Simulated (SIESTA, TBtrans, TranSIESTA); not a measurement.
# Transport through 1,5-pentanediamine between two Au chains, part 3 of 5

The experiment to be met: break-junction conductances of alkanediamines with 2 to 8 carbon atoms on gold decay with β = 0.91 ± 0.03 per methylene group (Single-molecule circuits with well-defined molecular conductance (2006), arXiv cond-mat/0603281). Wanted: T(E) and the current-voltage curve of 1,5-pentanediamine between two Au chains. The current runs along the third cell vector; the first and last atoms are layers of the leads.

SIESTA 5.4.2, TranSIESTA 5.4.2 and TBtrans 5.4.2; PBE, numerical atomic orbitals (DZP), PseudoDojo norm-conserving files converted to PSML; Green functions with half-infinite leads (the session's first sound run).

So far, transmission at the Fermi level: step 4 (transmission at zero bias) 1.9e-5. Also open channels of the lead: step 4 1.000.

### 5. Self-consistent junction under bias, case first run, bias 0.3 V

This step: PBE, numerical atomic orbitals (DZP), PseudoDojo norm-conserving files converted to PSML; open system by non-equilibrium Green functions (TranSIESTA 5.4.2).

The lower lead's level is set to +0.15 eV and the upper one's to -0.15 eV. The run starts from the density of the voltage before, since a large jump in bias often fails to converge.

Contents of DEV.fdf:

```
SystemLabel DEV
NumberOfAtoms 31
NumberOfSpecies 4
%block ChemicalSpeciesLabel
  1 79 Au
  2 7 N
  3 1 H
  4 6 C
%endblock ChemicalSpeciesLabel
LatticeConstant 1.0 Ang
%block LatticeVectors
  12.160075 0.000000 0.000000
  0.000000 10.490775 0.000000
  0.000000 0.000000 33.401805
%endblock LatticeVectors
AtomicCoordinatesFormat Ang
%block AtomicCoordinatesAndAtomicSpecies
  6.080037 5.245387 1.300000 1
  6.080037 5.245387 3.900000 1
  6.080037 5.245387 6.500000 1
  6.080037 5.245387 9.100000 1
  6.080037 5.245387 11.700000 1
  5.633902 4.728641 13.590512 2
  5.396603 3.737201 13.598647 3
  4.782231 5.220479 13.859626 3
  7.587269 4.454035 14.276833 3
  6.914059 6.059380 14.566836 3
  6.679093 4.989540 14.573938 4
  6.001036 3.481909 15.967857 3
  6.240575 4.552751 15.971406 4
  5.325998 5.087172 16.257825 3
  8.250242 4.292446 16.721582 3
  7.335055 4.826270 17.005340 4
  7.573795 5.896791 17.012591 3
  6.662239 3.317446 18.395500 3
  6.900232 4.388684 18.405715 4
  5.982055 4.920465 18.685862 3
  8.910075 4.128955 19.172144 3
  7.993153 4.667154 19.436298 4
  8.227890 5.736757 19.456652 3
  7.553736 4.252048 20.762875 2
  7.367246 3.250000 20.766009 3
  8.307824 4.403597 21.431700 3
  6.080037 5.245387 21.701805 1
  6.080037 5.245387 24.301805 1
  6.080037 5.245387 26.901805 1
  6.080037 5.245387 29.501805 1
  6.080037 5.245387 32.101805 1
%endblock AtomicCoordinatesAndAtomicSpecies
XC.Functional GGA
XC.Authors PBE
PAO.BasisSize DZP
PAO.EnergyShift 0.01 Ry
PAO.SplitNorm 0.15
Mesh.Cutoff 300 Ry
ElectronicTemperature 300 K
Spin non-polarized
MaxSCFIterations 120
SCF.MustConverge true
SCF.DM.Tolerance 0.002
SCF.H.Tolerance 0.03 eV
TS.SCF.DM.Tolerance 0.0001
TS.SCF.H.Tolerance 3.675e-04 Ry
SCF.Mixer.Method Pulay
SCF.Mixer.Weight 0.1
SCF.Mixer.History 4
WriteMullikenPop 1
%block kgrid.MonkhorstPack
  1 0 0 0.0
  0 1 0 0.0
  0 0 5 0.0
%endblock kgrid.MonkhorstPack
%block TS.Elecs
  Left
  Right
%endblock TS.Elecs
%block TS.Elec.Left
  HS ELEC.TSHS
  DM-init bulk
  chemical-potential Left
  semi-inf-direction -A3
  electrode-position 1
  bulk true
  Eta 0.0001 eV
  Out-of-core true
  tbt.Out-of-core false
%endblock TS.Elec.Left
%block TS.Elec.Right
  HS ELEC.TSHS
  DM-init bulk
  chemical-potential Right
  semi-inf-direction +A3
  electrode-position end -1
  bulk true
  Eta 0.0001 eV
  Out-of-core true
  tbt.Out-of-core false
%endblock TS.Elec.Right
%block TS.ChemPots
  Left
  Right
%endblock TS.ChemPots
%block TS.ChemPot.Left
  mu V/2
  contour.eq
    begin
      C-Left
      T-Left
    end
%endblock TS.ChemPot.Left
%block TS.Contour.C-Left
  part circle
  from -130.0 eV + V/2 to -10 kT + V/2
  points 40
  method g-legendre
%endblock TS.Contour.C-Left
%block TS.Contour.T-Left
  part tail
  from prev to inf
  points 10
  method g-fermi
%endblock TS.Contour.T-Left
%block TS.ChemPot.Right
  mu -V/2
  contour.eq
    begin
      C-Right
      T-Right
    end
%endblock TS.ChemPot.Right
%block TS.Contour.C-Right
  part circle
  from -130.0 eV - V/2 to -10 kT - V/2
  points 40
  method g-legendre
%endblock TS.Contour.C-Right
%block TS.Contour.T-Right
  part tail
  from prev to inf
  points 10
  method g-fermi
%endblock TS.Contour.T-Right
TS.Elecs.Neglect.Principal true
TS.Contours.Eq.Pole 2.5 eV
%block TS.Contours.nEq
  neq
%endblock TS.Contours.nEq
%block TS.Contour.nEq.neq
  part line
  from -|V|/2 - 5 kT to |V|/2 + 5 kT
  delta 0.02 eV
  method mid-rule
%endblock TS.Contour.nEq.neq
SaveElectrostaticPotential true
DM.UseSaveDM true
SolutionMethod transiesta
TS.Voltage 0.3 eV
TS.SCF.dQ.Converge false
TS.Contours.nEq.Eta 0.005 eV
```

Run with:

```sh
$ OMP_NUM_THREADS=1 mpirun -n 4 siesta DEV.fdf > main.scf0.3.out
```

What it wrote:

```text
[set-up: chosen lines alone; mixer, timer, moment and ruler lines and repeats of a warning are left out throughout]
                           *  WELCOME TO SIESTA  *
reinit: Reading from file DEV.fdf
reinit: System Label: DEV
Semicore shell(s) with  8 electrons included in the valence for Au
# WARNING: This information might be incomplete!
siesta: System type = chain
initatomlists: Number of atoms, orbitals, and projectors:     31   351   376
redata: Spin configuration                          = none
redata: Mesh Cutoff                                 =   300.0000 Ry
redata: Max. number of SCF Iter                     =      120
Total number of electrons:   234.000000
siesta: k-grid: Number of k-points = 3
ts: Voltage                                         =    0.3000 Volts
ts: Electronic temperature                          =  300.000000 K
ts: Solution method                                 =    BTD
ts:           >> Electrodes <<
ts: >> Left
ts:   Semi-infinite direction for electrode         = negative wrt. E3
ts:   Chemical shift                                =    0.150000 eV
ts:   Electronic temperature                        =  300.000000 K
ts:   Bulk H, S in electrode region                 =    T
ts: >> Right
ts:   Semi-infinite direction for electrode         = positive wrt. E3
ts:   Chemical shift                                =   -0.150000 eV
ts:   Electronic temperature                        =  300.000000 K
ts:   Bulk H, S in electrode region                 =    T
ts:            >> Residual contour <<
ts:    Number of poles                              =   16
ts:    Number of poles                              =   16
ts:          >> Equilibrium contour <<
ts:         >> non-Equilibrium contour <<
 Left principal cell is perfect!
 Right principal cell is perfect!
Attempting to read DM, EDM from TSDE file... Succeeded...
                     *  WELCOME TO TRANSIESTA  *
InitMesh: MESH = 128 x 120 x 360 = 5529600
InitMesh: Mesh cutoff (required, used) =   300.000   306.231 Ry
[...]
transiesta: Charge distribution, target =    234.00000
Total charge                  [Q]  :    233.72224
Device                        [D]  :    119.30616
Left                          [E1] :    56.55667
Left                 / device [C1] :     0.41689
Right                         [E2] :    56.55667
Right                / device [C2] :     0.44251
Other                         [O]  :      0.44333
Excess charge                [dQ]  : -2.77761E-01
ts-q:         D        E1        C1        E2        C2         dQ
ts-q:   119.280    56.557     0.415    56.557     0.444 -0.304E+00
[...]
iscf     Eharris(eV)        E_KS(eV)     FreeEng(eV)     dDmax    Ef(eV) dHmax(eV)
ts-scf:    1   -49287.525289   -49287.804011   -49287.804011  0.046233 -4.994031  1.095146
ts-q:   119.320    56.557     0.416    56.557     0.442 -0.266E+00
ts-scf:    2   -49288.265670   -49288.039355   -49288.039355  0.030893 -4.994031  0.118767
ts-q:   119.307    56.557     0.416    56.557     0.442 -0.277E+00
ts-scf:    3   -49287.919650   -49287.984521   -49287.984521  0.005713 -4.994031  0.035982
ts-q:   119.305    56.557     0.417    56.557     0.442 -0.279E+00
ts-scf:    4   -49287.969601   -49287.977813   -49287.977813  0.001540 -4.994031  0.024449
ts-q:   119.306    56.557     0.417    56.557     0.442 -0.279E+00
ts-scf:    5   -49287.989395   -49287.983349   -49287.983349  0.002222 -4.994031  0.006413
ts-q:   119.306    56.557     0.417    56.557     0.443 -0.279E+00
ts-scf:    6   -49287.981915   -49287.982637   -49287.982637  0.000437 -4.994031  0.003605
ts-q:   119.306    56.557     0.416    56.557     0.443 -0.279E+00
ts-scf:    7   -49287.980569   -49287.981616   -49287.981616  0.000335 -4.994031  0.001286
ts-q:   119.306    56.557     0.416    56.557     0.443 -0.279E+00
ts-scf:    8   -49287.981290   -49287.981455   -49287.981455  0.000057 -4.994031  0.001011
SCF Convergence by DM+H criterion
max |DM_out - DM_in|         :     0.0000573764
max |H_out - H_in|      (eV) :     0.0010111929
     Q(TS) - Q(dev)          :    -0.2786196623
SCF cycle converged after 8 iterations
[...]
siesta: E_KS(eV) =           -41895.4632
[...]
Max    2.518109    constrained
[...]
Max    2.518109    constrained
[...]
transiesta: Charge distribution, target =    234.00000
Total charge                  [Q]  :    233.72138
Device                        [D]  :    119.30569
Left                          [E1] :    56.55667
Left                 / device [C1] :     0.41648
Right                         [E2] :    56.55667
Right                / device [C2] :     0.44254
Other                         [O]  :      0.44333
Excess charge                [dQ]  : -2.78620E-01
[...]
siesta: Final energy (eV):
siesta:  Band Struct. =   -7182.993496
siesta:       Kinetic =   12810.693162
siesta:       Hartree =   36495.061353
siesta:         Edftu =       0.000000
siesta:       Eso     =       0.000000
siesta:    Ext. field =       0.000000
siesta:         Exch. =   -7231.740209
siesta:         Corr. =    -449.669422
siesta:     Bulk bias =       0.000000
siesta:   Exch.-corr. =   -7681.409631
siesta:  Ion-electron =  -87220.762074
siesta:       Ion-ion =    3700.953981
siesta:       Ekinion =       0.000000
siesta: D3 dispersion =       0.000000
siesta:         Total =  -41895.463208
ts:         E-dN  =      -0.275355
ts:     Band Stru =   -3301.981243
ts:       Kinetic =    5822.899920
ts:      Ion-elec =  -87625.487078
ts:         Total =  -49287.981455
siesta:         Fermi =      -4.994031
siesta: Atomic forces (eV/Ang):
siesta:      1   -0.000000   -0.000008   -0.081269
siesta:      2   -0.001649   -0.001879    0.005990
siesta:      3    0.067955    0.076750    0.398216
siesta:      4   -0.013806   -0.018655   -0.033443
siesta:      5    0.214325    0.255185   -2.518109
siesta:      6   -0.045089    0.017830    0.635726
siesta:      7   -0.183324   -0.782991   -0.083080
siesta:      8   -0.687603    0.386783    0.177983
siesta:      9    0.568333   -0.298403   -0.333547
siesta:     10    0.155381    0.685062   -0.144562
siesta:     11   -0.253813   -0.287125    0.922581
siesta:     12   -0.208077   -0.734766   -0.029413
siesta:     13    0.865881    0.376690   -0.038424
siesta:     14   -0.661153    0.341279    0.172823
siesta:     15    0.652575   -0.303632   -0.225587
siesta:     16   -0.732698   -0.405873    0.220384
siesta:     17    0.214073    0.715238   -0.011114
siesta:     18   -0.186115   -0.733349    0.047289
siesta:     19    0.815704    0.423246   -0.258473
siesta:     20   -0.613759    0.338872    0.375553
siesta:     21    0.733918   -0.373072   -0.324218
siesta:     22   -0.566376   -0.223282   -0.669117
siesta:     23    0.131246    0.695086    0.123323
siesta:     24    0.951403   -0.313864   -0.696148
siesta:     25   -0.224900   -0.797996    0.059175
siesta:     26    0.588186    0.016269    0.651460
siesta:     27   -1.448196    0.826548    1.699551
siesta:     28   -0.013675    0.027244    0.341278
siesta:     29   -0.117990    0.085381   -0.415701
siesta:     30    0.003145   -0.002284    0.037583
siesta:     31    0.000026   -0.000013   -0.095215
siesta: ----------------------------------------
siesta:    Tot    0.003931   -0.009729   -0.088504
[...]
WARNING: BASIS_ENTHALPY and BASIS_HARRIS_ENTHALPY files are deprecated. They will be removed in future releases.
[...]
Mulliken Atomic Populations:
Atom #   charge [q] valence [e]  Species
     1     0.000000   19.000000  Au
     2     0.000003   18.999997  Au
     3     0.013424   18.986576  Au
     4    -0.176504   19.176504  Au
     5     0.055756   18.944244  Au
     6     0.305342    4.694658  N
     7    -0.080921    1.080921  H
     8    -0.084418    1.084418  H
     9    -0.151039    1.151039  H
    10    -0.153548    1.153548  H
    11     0.355361    3.644639  C
    12    -0.180743    1.180743  H
    13     0.383720    3.616280  C
    14    -0.180608    1.180608  H
    15    -0.176170    1.176170  H
    16     0.378490    3.621510  C
    17    -0.175980    1.175980  H
    18    -0.179595    1.179595  H
    19     0.388254    3.611746  C
    20    -0.186560    1.186560  H
    21    -0.159083    1.159083  H
    22     0.352615    3.647385  C
    23    -0.154693    1.154693  H
    24     0.321083    4.678917  N
    25    -0.082580    1.082580  H
    26    -0.079054    1.079054  H
    27     0.121726   18.878274  Au
    28    -0.196052   19.196052  Au
    29     0.000321   18.999679  Au
    30     0.000073   18.999927  Au
    31    -0.000000   19.000000  Au
--------------------
 Total     0.278620
[...]
dhscf: Vacuum level (max, mean) =    0.227860   -0.721740 eV
[...]
Job completed
Job completed
```

Elapsed: 13 s, on 4 MPI ranks of Arm Neoverse V2, shared host; peak memory 1.4 GiB.

This step gave:

| Quantity | Value |
| --- | --- |
| excess charge of the open region | -0.279 e |

Electrostatic, mean over the points within 1.5 Å of the atoms' projections. The potential energy less that at 0 V, bias 0.3 V by z:

```tsv
z (Å)	potential energy less that at 0 V, bias 0.3 V (eV)
0	0.150
2	0.143
4	0.137
6	0.132
8	0.130
10	0.127
12	0.0995
14	0.0580
16	0.0117
18	-0.0335
20	-0.0820
22	-0.119
24	-0.129
26	-0.133
28	-0.135
30	-0.140
32	-0.146
```

The open region is not held to a fixed charge; it ends 0.28 electron under neutrality, which is much: levels can be shifted.

### 6. Transmission and current under bias, case first run, bias 0.3 V

This step: PBE, numerical atomic orbitals (DZP), PseudoDojo norm-conserving files converted to PSML; open system by non-equilibrium Green functions (TBtrans 5.4.2).

The transmission is formed anew from the Hamiltonian under bias, and the current is its integral weighted by the difference of the leads' Fermi functions.

Contents of TBT.fdf:

```
TS.Voltage 0.3 eV
%block TBT.k
  1 0 0 0.0
  0 1 0 0.0
  0 0 1 0.0
%endblock TBT.k
%block TBT.Contour.line
  from -2.0125 eV to 2.0125 eV
  delta 0.025 eV
  method mid-rule
%endblock TBT.Contour.line
TBT.T.Bulk true
TBT.DOS.Gf true
TBT.T.Eig 3
TBT.Elecs.Eta 0.0001 eV
TBT.DOS.A true
TBT.Current.Orb true
%include DEV.fdf
```

Run with:

```sh
$ OMP_NUM_THREADS=1 mpirun -n 4 tbtrans TBT.fdf > main.tbt0.3.out
```

What it wrote:

```text
[set-up: chosen lines alone; mixer, timer, moment and ruler lines and repeats of a warning are left out throughout]
                           *  WELCOME TO TBtrans  *
reinit: Reading from file TBT.fdf
reinit: System Label: DEV
tbt: Number of transport k-points = 1
tbt: Electronic temperature (reference)             =  300.0000 K
tbt: Voltage                                        =    0.3000 Volts
tbt:           >> Electrodes <<
tbt: >> Left
tbt:   Chemical shift                               =    0.150000 eV
tbt:   Electronic temperature                       =  300.000000 K
tbt:   Electrode self-energy imaginary Eta          =  0.1000E-03 eV
tbt: >> Right
tbt:   Chemical shift                               =   -0.150000 eV
tbt:   Electronic temperature                       =  300.000000 K
tbt:   Electrode self-energy imaginary Eta          =  0.1000E-03 eV
ts:              >> TBtrans contour <<
 Left principal cell is perfect!
 Right principal cell is perfect!
Region (25): [A]-device
  [ 4 -- 28 ]
  [ 1 -- 3 ]
  [ 4 -- 5 ]
  [ 29 -- 31 ]
  [ 26 -- 28 ]
Region (5): [TRI] device region
tbt: [memory] sum of electrode and sparse: 2.042 MB
tbt: Estimated file size of DEV.TBT.nc: 20.650 MB
[...]
Currents (ensure entire Fermi function window):
Left -> Right, V [V] / I [A]: 0.300000     V / 0.179219E-09 A
Left -> Right, V [V] / P [W]: 0.300000     V / -.258658E-10 W
```

Wall time 1.8 s (4 MPI ranks); peak memory 0.23 GiB.

This step gave:

```yaml
transmission_at_the_fermi_level: 1.45e-5
current: 3.58e-10 A, both spins
```

One spin; bias 0.3 V. Transmission against energy, zero at the mean Fermi level:

```tsv
energy (eV)	transmission
-2.000	8.3e-4
-1.800	2.5e-4
-1.600	8.4e-5
-1.400	6.1e-5
-1.300	4.2e-5
-1.200	2.5e-5
-1.150	4.1e-5
-1.000	3.3e-5
-0.800	2.5e-5
-0.600	1.7e-5
-0.400	1.4e-5
-0.200	1.4e-5
0.000	1.4e-5
0.200	1.7e-5
0.400	1.4e-5
0.600	9.0e-6
0.800	4.6e-6
1.000	1.4e-6
1.200	2.7e-8
1.400	9.5e-7
1.600	5.2e-6
1.800	1.5e-5
2.000	3.3e-5
```

The current is 0.358 nA for both spins, so I/V is 1.5e-5 G0. TBtrans prints one spin, half of that. By hand: Landauer's sum over the window from -0.15 to 0.15 eV: T at five even points is 1.5e-5, 1.5e-5, 1.4e-5, 1.7e-5, 1.7e-5, Simpson's rule gives a mean of 1.6e-5, and I ≈ 77.48 µS × 1.6e-5 × 0.3 V = 0.363 nA, with sharp Fermi edges.

### 7. The open system under bias, case first run, bias 0.6 V

This step: PBE, numerical atomic orbitals (DZP), PseudoDojo norm-conserving files converted to PSML; open system by non-equilibrium Green functions (TranSIESTA 5.4.2).

The bias moves on to 0.6 V from the last converged density.

Edit DEV.fdf of step 5 so:

```diff
@@ -156,3 +156,3 @@
 SolutionMethod transiesta
-TS.Voltage 0.3 eV
+TS.Voltage 0.6 eV
 TS.SCF.dQ.Converge false
```

Run with:

```sh
$ OMP_NUM_THREADS=1 mpirun -n 4 siesta DEV.fdf > main.scf0.6.out
```

What it wrote:

```text
[...]
initatomlists: Number of atoms, orbitals, and projectors:     31   351   376
siesta: k-grid: Number of k-points = 3
ts: Voltage                                         =    0.6000 Volts
Attempting to read DM, EDM from TSDE file... Succeeded...
InitMesh: MESH = 128 x 120 x 360 = 5529600
[...]
iscf     Eharris(eV)        E_KS(eV)     FreeEng(eV)     dDmax    Ef(eV) dHmax(eV)
[...]
ts-scf:    5   -49287.982833   -49287.976195   -49287.976195  0.002237 -4.994031  0.006062
ts-q:   119.305    56.557     0.416    56.557     0.443 -0.279E+00
[...]
ts-q:   119.305    56.557     0.416    56.557     0.443 -0.279E+00
ts-scf:    8   -49287.974479   -49287.974586   -49287.974586  0.000037 -4.994031  0.001008
[...]
SCF Convergence by DM+H criterion
max |DM_out - DM_in|         :     0.0000371127
max |H_out - H_in|      (eV) :     0.0010075578
     Q(TS) - Q(dev)          :    -0.2792693909
SCF cycle converged after 8 iterations
Total charge                  [Q]  :    233.72073
Excess charge                [dQ]  : -2.79269E-01
siesta:         Total =  -41895.456339
siesta:         Fermi =      -4.994031
dhscf: Vacuum level (max, mean) =    0.375879   -0.722107 eV
Job completed
```

It took 13 s on 4 MPI ranks; peak memory 1.4 GiB.

Electrostatic, mean over the points within 1.5 Å of the atoms' projections. The potential energy less that at 0 V, bias 0.6 V by z:

```tsv
z (Å)	potential energy less that at 0 V, bias 0.6 V (eV)
0	0.300
2	0.286
4	0.274
6	0.264
8	0.260
10	0.254
12	0.199
14	0.116
16	0.0235
18	-0.0668
20	-0.164
22	-0.237
24	-0.258
26	-0.266
28	-0.269
30	-0.280
32	-0.292
```

The open region is not held to a fixed charge; it ends 0.28 electron under neutrality, which is much: levels can be shifted.

### 8. Transmission and current under bias, case first run, bias 0.6 V

This step: PBE, numerical atomic orbitals (DZP), PseudoDojo norm-conserving files converted to PSML; open system by non-equilibrium Green functions (TBtrans 5.4.2).

Edit TBT.fdf of step 6 so:

```diff
@@ -1,2 +1,2 @@
-TS.Voltage 0.3 eV
+TS.Voltage 0.6 eV
 %block TBT.k
```

Run with:

```sh
$ OMP_NUM_THREADS=1 mpirun -n 4 tbtrans TBT.fdf > main.tbt0.6.out
```

What it wrote:

```text
[set-up: chosen lines alone; mixer, timer, moment and ruler lines and repeats of a warning are left out throughout]
                           *  WELCOME TO TBtrans  *
reinit: Reading from file TBT.fdf
reinit: System Label: DEV
tbt: Number of transport k-points = 1
tbt: Electronic temperature (reference)             =  300.0000 K
tbt: Voltage                                        =    0.6000 Volts
tbt:           >> Electrodes <<
tbt: >> Left
tbt:   Chemical shift                               =    0.300000 eV
tbt:   Electronic temperature                       =  300.000000 K
[...]
tbt:   Electronic temperature                       =  300.000000 K
tbt:   Electrode self-energy imaginary Eta          =  0.1000E-03 eV
ts:              >> TBtrans contour <<
 Left principal cell is perfect!
 Right principal cell is perfect!
Region (25): [A]-device
  [ 4 -- 28 ]
  [ 1 -- 3 ]
  [ 4 -- 5 ]
  [ 29 -- 31 ]
  [ 26 -- 28 ]
Region (5): [TRI] device region
tbt: [memory] sum of electrode and sparse: 2.042 MB
tbt: Estimated file size of DEV.TBT.nc: 20.650 MB
[...]
Currents (ensure entire Fermi function window):
Left -> Right, V [V] / I [A]: 0.600000     V / 0.299476E-09 A
Left -> Right, V [V] / P [W]: 0.600000     V / -.968111E-10 W
```

It took 1.8 s on 4 MPI ranks; peak memory 0.23 GiB.

One spin; bias 0.6 V. Transmission against energy, zero at the mean Fermi level:

```tsv
energy (eV)	transmission
-2.000	5.1e-4
-1.975	5.8e-4
-1.800	3.9e-4
-1.600	7.5e-5
-1.400	3.5e-5
-1.200	3.7e-5
-1.000	2.6e-5
-0.800	2.0e-5
-0.600	1.5e-5
-0.400	1.3e-5
-0.200	1.5e-5
0.000	1.4e-5
0.200	1.0e-5
0.400	8.9e-6
0.600	5.1e-6
0.800	1.9e-6
1.000	1.7e-7
1.200	4.3e-7
1.400	3.4e-6
1.600	1.1e-5
1.800	2.4e-5
2.000	4.9e-5
```

The current is 0.599 nA for both spins, so I/V is 1.3e-5 G0. TBtrans prints one spin, half of that.

(Continued in part 4 of 5.)

[Logs are printed without paths, hosts, clocks, repeated set-up lines and the standing remarks that a program may print on its own settings, such as how far it seeks lower states.]

[Hosts, paths, dates, database ids (printed as entryN), source tags and the programs' standing remarks are cut or masked in the printed files.]

[The hand estimate by Mott's formula is printed only where it lies within 25 % of the full integral.]
